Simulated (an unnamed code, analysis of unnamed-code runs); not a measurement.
**Ge3N4 (P6_3/m), V_N hop (2.9 Å): attempt frequency at charge +3**

Aim: the prefactor of a hop in Ge3N4 (P6_3/m) (V_N hop (2.9 Å), charge +3) from the modes of the moving atom at the start and at the top of a path found beforehand. Model: a cell of 56 host atoms with 1 N taken out.

Main program and level: unnamed code; plane-wave PAW DFT, PBEsol; finite-difference force constants of the moving atom alone.

### Step 1. Set-up

The cell holds 55 atoms: 24 Ge and 31 N. Its edges and angles: a = 8.056 Å, b = 8.056 Å, c = 12.339 Å, α = 90.0°, β = 90.0°, γ = 120.0°. It derives from Ge3N4 (space group P6_3/m). Nearest the centre at fractional (0.332, 0.846, 0.562): N40 at 1.40 Å, Ge34 at 1.53 Å, Ge30 at 2.62 Å, N39 at 2.71 Å, N26 at 2.72 Å, Ge33 at 2.78 Å, Ge19 at 2.79 Å, N36 at 2.93 Å. The cell carries charge +3.

Structure file:

```xyz
55
Lattice="8.0563 0.0000 0.0000 -4.0281 6.9770 0.0000 0.0000 0.0000 12.3387" Properties=species:S:1:pos:R:3 pbc="T T T"
Ge    5.7339    1.6618    2.2944
Ge    1.4395    5.7927    0.7692
Ge    0.2709    2.8293    0.7696
Ge    3.7561    4.1377    2.2948
Ge    2.6009    1.1856    2.2948
Ge   -1.7119    5.3224    0.7695
N     4.0306    2.3303    2.3557
N    -0.0009    4.6461    0.7696
N     1.4541    6.7955    2.3158
N     2.9073    4.6749    0.7694
N     6.6243    2.1275    0.7695
N    -2.5916    4.8434    2.3178
N     2.5690    0.1823    0.7695
N     1.1285    2.3089    2.3180
Ge    5.7374    1.7668    5.3375
Ge    1.4139    5.8000    3.8375
Ge    0.2880    2.8450    3.8395
Ge    3.6584    4.0950    5.3400
Ge    2.6902    1.1256    5.3384
Ge   -1.7054    5.2964    3.8404
N     4.0277    2.3332    5.4569
N    -0.0009    4.6436    4.1305
N     1.5375    6.8780    5.3645
N     2.8361    4.6296    3.8303
N     6.6177    2.2123    3.8321
N    -2.7032    4.8764    5.3738
N     2.6405    0.1440    3.8297
N     1.1495    2.1818    5.3719
Ge    5.7378    1.7678    8.5395
Ge    1.8715    6.1308    6.9387
Ge    0.3348    2.2625    6.9389
Ge    3.6581    4.0948    8.5371
Ge    2.6901    1.1261    8.5394
Ge   -2.2228    5.5435    6.9387
N     4.0279    2.3333    8.4193
N     1.5372    6.8784    8.5123
N     2.8426    4.6421    6.9385
N     6.6158    2.1872    6.9385
N    -2.7010    4.8729    8.5023
N     2.6263    0.1524    6.9388
N     1.1521    2.1877    8.5045
Ge    5.7342    1.6628   11.5829
Ge    1.4139    5.8010   10.0395
Ge    0.2888    2.8458   10.0382
Ge    3.7554    4.1379   11.5828
Ge    2.6013    1.1852   11.5831
Ge   -1.7059    5.2959   10.0369
N     4.0304    2.3306   11.5159
N    -0.0011    4.6441    9.7493
N     1.4519    6.7963   11.5619
N     2.8373    4.6325   10.0468
N     6.6189    2.2120   10.0450
N    -2.5912    4.8419   11.5596
N     2.6383    0.1438   10.0473
N     1.1296    2.3101   11.5597
```

The cell's shortest repeat is 8.1 Å.

### Step 2. Vibrations of the moving atom at the start point

Harmonic transition-state theory takes the prefactor from the modes at the minimum and at the top. Only the moving atom is displaced, by 0.02 Å, which takes six displaced runs and a reference; the host's atoms are held.

qp3.start.modes/input.yaml

```yaml
crystal:
  lattice:
    - [8.05628999, -3.0e-08, 0.0]
    - [-4.02814497, 6.97695181, 0.0]
    - [0.0, 0.0, 12.33873077]
  atoms:
    - { symbol: Ge, position: [0.83082457, 0.23817886, 0.18595384] }
    - { symbol: Ge, position: [0.59380895, 0.83026419, 0.0623438] }
    - { symbol: Ge, position: [0.23639438, 0.40552661, 0.06237025] }
    - { symbol: Ge, position: [0.76276464, 0.59305674, 0.18598394] }
    - { symbol: Ge, position: [0.4078087, 0.16993114, 0.18598478] }
    - { symbol: Ge, position: [0.16892988, 0.76285633, 0.06236825] }
    - { symbol: "N", position: [0.66730977, 0.33400591, 0.19091596] }
    - { symbol: "N", position: [0.33285286, 0.66592524, 0.06237052] }
    - { symbol: "N", position: [0.66748903, 0.97399669, 0.18768261] }
    - { symbol: "N", position: [0.69588901, 0.67004245, 0.06235967] }
    - { symbol: "N", position: [0.97471725, 0.30492594, 0.06236677] }
    - { symbol: "N", position: [0.02540829, 0.69419824, 0.18785146] }
    - { symbol: "N", position: [0.33194676, 0.02612531, 0.06236118] }
    - { symbol: "N", position: [0.30554827, 0.33093178, 0.18786363] }
    - { symbol: Ge, position: [0.8387824, 0.25323312, 0.43258401] }
    - { symbol: Ge, position: [0.59115696, 0.83130665, 0.31101264] }
    - { symbol: Ge, position: [0.23963274, 0.40777521, 0.31117842] }
    - { symbol: Ge, position: [0.74757523, 0.58693177, 0.4327829] }
    - { symbol: Ge, position: [0.41459035, 0.16132561, 0.43265115] }
    - { symbol: Ge, position: [0.16787696, 0.75912763, 0.31125156] }
    - { symbol: "N", position: [0.66714838, 0.33441887, 0.44225492] }
    - { symbol: "N", position: [0.33266166, 0.66555825, 0.33475692] }
    - { symbol: "N", position: [0.68375879, 0.98582177, 0.43476665] }
    - { symbol: "N", position: [0.68381904, 0.66355735, 0.31043016] }
    - { symbol: "N", position: [0.979976, 0.31708948, 0.31057499] }
    - { symbol: "N", position: [0.01393164, 0.69893006, 0.43552253] }
    - { symbol: "N", position: [0.33807914, 0.02063998, 0.31038289] }
    - { symbol: "N", position: [0.29904615, 0.31271739, 0.43536581] }
    - { symbol: Ge, position: [0.83889958, 0.25337654, 0.69208946] }
    - { symbol: Ge, position: [0.67165839, 0.87872051, 0.56235365] }
    - { symbol: Ge, position: [0.20369666, 0.32427667, 0.56236393] }
    - { symbol: Ge, position: [0.74751617, 0.58689714, 0.69189702] }
    - { symbol: Ge, position: [0.41462314, 0.16140936, 0.69208459] }
    - { symbol: Ge, position: [0.12137055, 0.79454959, 0.56235211] }
    - { symbol: "N", position: [0.66718686, 0.33442853, 0.68234645] }
    - { symbol: "N", position: [0.68374187, 0.98587694, 0.68988166] }
    - { symbol: "N", position: [0.68551648, 0.66535003, 0.56233397] }
    - { symbol: "N", position: [0.97794128, 0.31348752, 0.56233151] }
    - { symbol: "N", position: [0.01395635, 0.69843228, 0.68907212] }
    - { symbol: "N", position: [0.336916, 0.02184191, 0.56235565] }
    - { symbol: "N", position: [0.29978841, 0.31355503, 0.6892505] }
    - { symbol: Ge, position: [0.83093205, 0.23832445, 0.93874511] }
    - { symbol: Ge, position: [0.59122881, 0.83145593, 0.8136573] }
    - { symbol: Ge, position: [0.23978534, 0.40788355, 0.81355237] }
    - { symbol: Ge, position: [0.76267697, 0.59307427, 0.93873398] }
    - { symbol: Ge, position: [0.40782755, 0.16988003, 0.93875639] }
    - { symbol: Ge, position: [0.16777823, 0.75905908, 0.81344661] }
    - { symbol: "N", position: [0.66730416, 0.33403845, 0.9333099] }
    - { symbol: "N", position: [0.33267946, 0.66563622, 0.79014029] }
    - { symbol: "N", position: [0.66728176, 0.97411258, 0.93704302] }
    - { symbol: "N", position: [0.68416973, 0.66397333, 0.81424914] }
    - { symbol: "N", position: [0.98010836, 0.31705067, 0.81410015] }
    - { symbol: "N", position: [0.02535516, 0.69398927, 0.93685193] }
    - { symbol: "N", position: [0.33779559, 0.02061375, 0.81428957] }
    - { symbol: "N", position: [0.30577509, 0.33111118, 0.93686429] }
  symmetry: { detect: false }
total_charge: 3
basis:
  ecutwfc: 420
  xc_grid: 2
hamiltonian:
  xc: pbesol
kpoints:
  mp_grid: { grid: [1, 1, 1], shift: [0.25, 0.25, 0.25] }
scf:
  occupations: { method: fermi_dirac, width: 0.01 }
  max_iter: 150
phonons:
  supercell: [1, 1, 1]
  displaced_sites: [39]
  amplitude: 0.02
```

Launch:

```console
$ dft run input.yaml --threads 4 --pin off --max-ram 14131MiB --backend cpu --events-out ev --progress --plain --runs-dir out
```

Numbers of over 12 decimals in the logs are rounded to 6 here.

Output:

```text
[... repeated set-up lines and file paths are left out, and long positions are rounded to six places ...]
Engine: dft, aarch64-unknown-linux-gnu
Pseudopotentials: kind: paw
Pseudopotential: Ge, paw, valence charge 14, recommended cutoff 420 eV (normal), Ge.paw
Pseudopotential: N, paw, valence charge 5, recommended cutoff 420 eV (normal), N.paw
Functional definition: PBEsol
  exchange = pbesol_x
  correlation = pbesol_c
Crystal: 55 atoms, lattice volume = 693.540 Å³
Basis set: ecut = 420 eV, 13655 PW (Γ), exchange–correlation on 108×108×180 points (8 copies of the dense FFT grid, shifted against one another)
Bands: 299, of which v1, the nominal top of the filled ones, is band 244 counted from 1 (243 counted from 0)
Symmetry: 1 space group operations
k-points: 1
Non-local potential: Ge, projectors of the file, l = 0: 2, l = 1: 2, l = 2: 3, l = 3: 1
Non-local potential: N, projectors of the file, l = 0: 2, l = 1: 2, l = 2: 1
PAW form: soft (Blöchl's): semilocal exchange-correlation on the pseudo side does not see the compensation charge
PAW frozen core: Ge, regenerated for the run's functional, and the local potential with it (the file was generated under x = pbe(κ = 0.804, μ = 0.219515), c = pbe(β = 0.066725))
PAW frozen core: N, regenerated for the run's functional, and the local potential with it (the file was generated under x = pbe(κ = 0.804, μ = 0.219515), c = pbe(β = 0.066725))
PAW one-centre angular grid: Ge, 590 points (default); XC on 64 Gauss nodes
PAW one-centre angular grid: N, 110 points (default); XC on 64 Gauss nodes
Initial density: superposition of atomic densities (neutral atoms scaled as one to the charged cell's electrons: chi_scale 0, normalization atom), corrected by the library's trained network
Initial wavefunctions: pseudopotential atomic-orbital guess
Functional: x = pbesol(κ = 0.804, μ = 0.123457), c = pbesol(β = 0.046)
SCF iter   1: F=—  HF=-113852.182768 eV  |F-HF|=—  |Δ(HF+E_count)|=         —  Δρ=2.24e-2  dr2=3.49e0  ethr=1.77e-3  ⟨swp⟩=6.0  Hψ=1061  notcnv=0  defer=30
preconditioner: auto → Resta (q_TF=auto, 2.573 Å⁻¹)  ε∞=3.0  [insulator: Δε(μ)=2.509 eV  Ē_g=21.757 eV  σ=0.010 eV  W_gap=1.00  n_scr=196 (ndim 8)  ℏωp=31.1 eV  f_vac=0.080  D(μ)=0.00/eV (n_scr^D=0)  ε∞_Penn≈3.0]
SCF iter   2: F=—  HF=-113851.013418 eV  |F-HF|=—  |Δ(HF+E_count)|=    1.17e0  Δρ=8.22e-3  dr2=4.83e-1  ethr=7.15e-4  ⟨swp⟩=2.0  Hψ=559  notcnv=0  defer=51
SCF iter   3: F=—  HF=-113850.780979 eV  |F-HF|=—  |Δ(HF+E_count)|=   2.32e-1  Δρ=3.84e-3  dr2=1.11e-1  ethr=9.90e-5  ⟨swp⟩=3.0  Hψ=482  notcnv=0  defer=51
SCF iter   4: F=—  HF=-113850.744055 eV  |F-HF|=—  |Δ(HF+E_count)|=   3.69e-2  Δρ=8.24e-4  dr2=7.48e-3  ethr=2.27e-5  ⟨swp⟩=3.0  Hψ=497  notcnv=0  defer=51
SCF iter   5: F=—  HF=-113850.746377 eV  |F-HF|=—  |Δ(HF+E_count)|=   2.32e-3  Δρ=6.04e-4  dr2=3.06e-3  ethr=1.53e-6  ⟨swp⟩=2.0  Hψ=496  notcnv=0  defer=51
SCF iter   6: F=—  HF=-113850.746461 eV  |F-HF|=—  |Δ(HF+E_count)|=   8.43e-5  Δρ=2.28e-4  dr2=5.34e-4  ethr=6.27e-7  ⟨swp⟩=2.0  Hψ=496  notcnv=0  defer=51
SCF iter   7: F=—  HF=-113850.746753 eV  |F-HF|=—  |Δ(HF+E_count)|=   2.92e-4  Δρ=7.85e-5  dr2=7.03e-5  ethr=1.09e-7  ⟨swp⟩=2.0  Hψ=493  notcnv=0  defer=51
SCF iter   8: F=—  HF=-113850.746679 eV  |F-HF|=—  |Δ(HF+E_count)|=   7.44e-5  Δρ=3.78e-5  dr2=1.27e-5  ethr=1.44e-8  ⟨swp⟩=2.0  Hψ=492  notcnv=0  defer=51
SCF iter   9: F=—  HF=-113850.747070 eV  |F-HF|=—  |Δ(HF+E_count)|=   3.91e-4  Δρ=1.31e-5  dr2=1.48e-6  ethr=2.59e-9  ⟨swp⟩=2.0  Hψ=543  notcnv=0  defer=51
SCF iter  10: F=—  HF=-113850.747072 eV  |F-HF|=—  |Δ(HF+E_count)|=   1.99e-6  Δρ=5.87e-6  dr2=3.00e-7  ethr=3.03e-10  ⟨swp⟩=2.0  Hψ=492  notcnv=0  defer=51
[...]
SCF 1 converged in 14 iterations: F = -113850.747073 eV  dr2 = 5.46e-10
  greatest PAW one-centre occupation: 0.999 electrons in one spin orbital (limit 2), on the Ge atom at site 18 (counted from 0), in its partial waves of l = 2
Initial density: handed on by an earlier stage of this run
Initial wavefunctions: those handed on with the density
[...]
SCF 2 converged in 10 iterations: F = -113850.745357 eV  dr2 = 9.61e-11
[...]
SCF 3 converged in 7 iterations: F = -113850.745633 eV  dr2 = 3.86e-11
[...]
SCF 4 converged in 10 iterations: F = -113850.741027 eV  dr2 = 9.02e-11
[...]
SCF 5 converged in 7 iterations: F = -113850.741078 eV  dr2 = 2.18e-11
[...]
eigensolver tolerance schedule calibrated: the retry pair's looser diagonalisation under-reported the residual by θ = 0.41 (0.10/decade); [...]
[...]
SCF iter   7: F=—  HF=-113850.741957 eV  |F-HF|=—  |Δ(HF+E_count)|=   1.82e-8  Δρ=9.90e-7  dr2=6.44e-9  ethr=5.84e-12  ⟨swp⟩=2.0  Hψ=474  notcnv=0  defer=51
SCF iter   8: F=—  HF=-113850.741957 eV  |F-HF|=—  |Δ(HF+E_count)|=   1.72e-9  Δρ=3.31e-7  dr2=7.45e-10  ethr=1.31e-12  ⟨swp⟩=2.0  Hψ=477  notcnv=0  defer=51
SCF iter   9: F=-113850.741957 eV  HF=-113850.741957 eV  |F-HF|=1.46e-11  |Δ(HF+E_count)|=  3.93e-10  Δρ=9.45e-8  dr2=6.94e-11  ethr=1.00e-12  ⟨swp⟩=4.0  Hψ=913  notcnv=0
SCF 6 converged in 9 iterations: F = -113850.741957 eV  dr2 = 6.94e-11
iter 1 solved again at ethr=5.32e-10 eV; its pass at ethr=3.10e-3 eV (dr2=2.59e-6 eV) is discarded
SCF iter   1: F=—  HF=-113850.741780 eV  |F-HF|=—  |Δ(HF+E_count)|=         —  Δρ=3.70e-5  dr2=2.48e-6  ethr=5.32e-10  ⟨swp⟩=3.0  Hψ=1196  notcnv=0  defer=51
SCF iter   2: F=—  HF=-113850.741621 eV  |F-HF|=—  |Δ(HF+E_count)|=   1.60e-4  Δρ=1.88e-5  dr2=6.23e-7  ethr=5.08e-10  ⟨swp⟩=2.0  Hψ=456  notcnv=0  defer=51
SCF iter   3: F=—  HF=-113850.741621 eV  |F-HF|=—  |Δ(HF+E_count)|=   1.02e-8  Δρ=4.86e-6  dr2=1.37e-7  ethr=1.28e-10  ⟨swp⟩=2.0  Hψ=485  notcnv=0  defer=51
SCF iter   4: F=—  HF=-113850.741621 eV  |F-HF|=—  |Δ(HF+E_count)|=   3.21e-8  Δρ=8.39e-7  dr2=4.03e-9  ethr=2.80e-11  ⟨swp⟩=2.0  Hψ=477  notcnv=0  defer=51
SCF iter   5: F=—  HF=-113850.741621 eV  |F-HF|=—  |Δ(HF+E_count)|=  1.75e-10  Δρ=4.04e-7  dr2=1.02e-9  ethr=1.00e-12  ⟨swp⟩=2.0  Hψ=491  notcnv=0  defer=51
SCF iter   6: F=-113850.741621 eV  HF=-113850.741621 eV  |F-HF|=4.37e-11  |Δ(HF+E_count)|=  1.46e-11  Δρ=1.15e-7  dr2=7.22e-11  ethr=1.00e-12  ⟨swp⟩=4.0  Hψ=974  notcnv=0
SCF 7 converged in 6 iterations: F = -113850.741621 eV  dr2 = 7.22e-11
SCF converged after 14 iterations
Free energy (F): -113850.747073 eV
Harris-Foulkes:  -113850.747073 eV  (|F-HF|=8.73e-11)
Internal energy: -113850.747073 eV  (E = F + TS)
E sigma→0 (E₀):  -113850.747073 eV
Fermi energy:    9.459487 eV
--- Per-component energies (eV) ---
  E_band       = -3380.170620
  E_kinetic    = 6712.664528
  E_local      = -67371.998612  (includes V_loc(G=0)·N_el)
  E_nonlocal   = 11621.700696
  E_hartree    = 28909.282563
  E_xc         = -3600.378577
  E_vxc        = -3857.348007  (∫ρ·V_xc dr)
  E_paw        = -51412.146049  (= ΣΔE_a)
  E_vpaw       = -8303.764468  (= ΣTr[D̂ρ^β])
  E_aug_tail   = 0.009085  (compensation charges beyond the density's cutoff)
  E_ewald      = -38732.782240
  E_core_change = 22.901533  (= ΣΔE_core)
  E_smearing   = -0.000000  (= −TS)
  E_closure    = -0.000000  (closes the sum)
  E_deformation_potential = 47.961448  (in the stress; not in F)
  Σ components = -113850.747073   (vs F -113850.747073, Δ=0.00e0)
--- Forces (eV/Å), atoms counted from 1 ---
  atom   1  Ge     0.00735593     0.01055131    -0.00868967
  atom   2  Ge    -0.00471508    -0.00086136    -0.00115412
  [... 16 atoms left out ...]
  atom  19  Ge    -0.00296458    -0.00040872    -0.00320004
  [... 3 atoms left out ...]
  atom  23  N     -0.00449301     0.00003640     0.00748866
  [... 2 atoms left out ...]
  atom  26  N      0.00293885    -0.00787518     0.00703743
  [... 3 atoms left out ...]
  atom  30  Ge     0.00604551    -0.00326834    -0.01038855
  [... 2 atoms left out ...]
  atom  33  Ge     0.00019416     0.00075954    -0.00500371
  atom  34  Ge     0.00393695     0.01888503    -0.00986990
  [... 1 atom left out ...]
  atom  36  N     -0.00376049     0.00569854     0.00116760
  [... 2 atoms left out ...]
  atom  39  N     -0.00083094    -0.00745476     0.00052324
  atom  40  N     -0.00711214    -0.00614956     0.00840588
  [... 8 atoms left out ...]
  atom  49  N     -0.00067420     0.00001113     0.00934878
  [... 6 atoms left out ...]
  max |Σ_I F_I| component: 5.70e-7 eV/Å
--- Band table (eV) ---
  k-point 0: bands = ["-16.7827", "-16.7723", "-16.7711", "-16.6403", [... 291 left out ...] "16.2826", "16.4010", "16.5577", "16.5795"]
--- Phonons: 6 displaced members + reference (amplitude 0.02 Å, Σ member SCF iterations 49) ---
  symmetry images taken by strict's conditions (phonons.symmetry_images: auto; settled by no image being taken that strict refuses)
  force constants formed among 1 of 55 sites (N 39); the other 54 at rest. The modes move the named sites alone.
  the frequencies, the zero-point energy and the sums are of the block with the acoustic sum rule laid on its rows. Row sums over every site: 5.8e-5 eV/Å² at the most
  transpose residual: 8.1e-3 eV/Å²
  largest component of a force at the reference: 8.4e-3 eV/Å on a named site, 1.9e-2 eV/Å on a site at rest
  frequencies among the named sites at Γ of the cell (cm⁻¹): 294.87 716.33 806.73
  unstable modes among the named sites: 0
  frequencies as built, with no sum rule (cm⁻¹): 294.86 716.33 806.73
  zero-point energy: 0.112697 eV/cell   skipped modes (ω ≤ 0): 0
  not written: the harmonic force-constant file, the file of eigenvectors (these modes' are written with the force constants), the density of states and the dispersion, which are of every site
```

Elapsed: 78 s, on 4 threads of Arm Neoverse V2, shared host; peak memory 1.4 GiB; 4.9 min of CPU time.

Numbers from this step:

* free energy: -113850.7471 eV
* frequencies of moving atom: 294.9, 716.3, 806.7 cm⁻¹ (negative: imaginary)

The three modes are 295, 716 and 807 cm⁻¹: all real, a minimum for this atom with the others held.

(Continued in part 2 of 2.)

[Logs are printed without paths, hosts, clocks, repeated set-up lines and the standing remarks that a program may print on its own settings, such as how far it seeks lower states.]

[Hosts, paths, dates, database ids (printed as entryN), source tags and the programs' standing remarks are cut or masked in the printed files.]
